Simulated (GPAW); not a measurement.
Computed results, one entry a study.

## TiSe2 (model structure) sheet: optical absorption

The cell holds 3 atoms: 2 Se and 1 Ti. Its edges and angles: a = 3.537 Å, b = 3.537 Å, c = 19.415 Å, α = 90.0°, β = 90.0°, γ = 60.0°. All Te replaced by Se in a single layer of TiTe2. Vacuum lies along c.

```
Se Ti
1.0
     3.53700    0.00000    0.00000
     1.76850    3.06313    0.00000
     0.00000    0.00000   19.41535
Se Ti
2 1
Direct
  0.00000 0.00000 0.57985
  0.66667 0.66667 0.42015
  0.33333 0.33333 0.50000
```

- method: DFT, PBE, plane-wave PAW (GPAW data sets), scalar-relativistic, RPA, optical limit (and 2 further levels or steps)
- program: GPAW 26.7.0
- settings of one run: response mesh 24×24×1, line width 0.1 eV, carrier damping 0.2 eV, local field cutoff 50 eV, cutoff 400 eV, RPA kernel, geometry relaxed
- cost: 3 runs, 13 min in all on 1 thread of Arm Neoverse V2, shared host (the runs of this entry)
- notes: Values taken over the cell’s volume include its vacuum. In this version of GPAW the matrix elements of the optical limit are incomplete, which can lower ε − 1 by up to a tenth where first-row anions or d states rule, and shift it by more in d metals. GPAW’s carrier term has the form −ωp²/(ω + i·rate)², which damps like twice the rate and fails at low energy, so the curves leave the lowest energies out. The carriers’ damping of 0.2 eV is typed, not computed; it shapes the response at the lowest energies. The run has no spin polarisation; magnetic order or correlation, untested here, could change the spectrum.
- strongest absorbance peak: 3.62 eV
- peak absorbance: 13.3 %

At this level (PBE, RPA) the TiSe2 sheet is metallic or nearly so and absorbs 3.8 % of green light at normal incidence. In the base run the highest peak of the absorbance, the carriers’ rise at the lowest energies apart, is 13.3 % of normally incident light, at 3.62 eV (E ∥ x, up to 10 eV).

[Machine, clock and banner lines and Python warnings are left out of the logs.]

[Logs are printed without paths, hosts, clocks, repeated set-up lines and the standing remarks that a program may print on its own settings, such as how far it seeks lower states.]

[Hosts, paths, dates, database ids (printed as entryN), source tags and the programs' standing remarks are cut or masked in the printed files.]
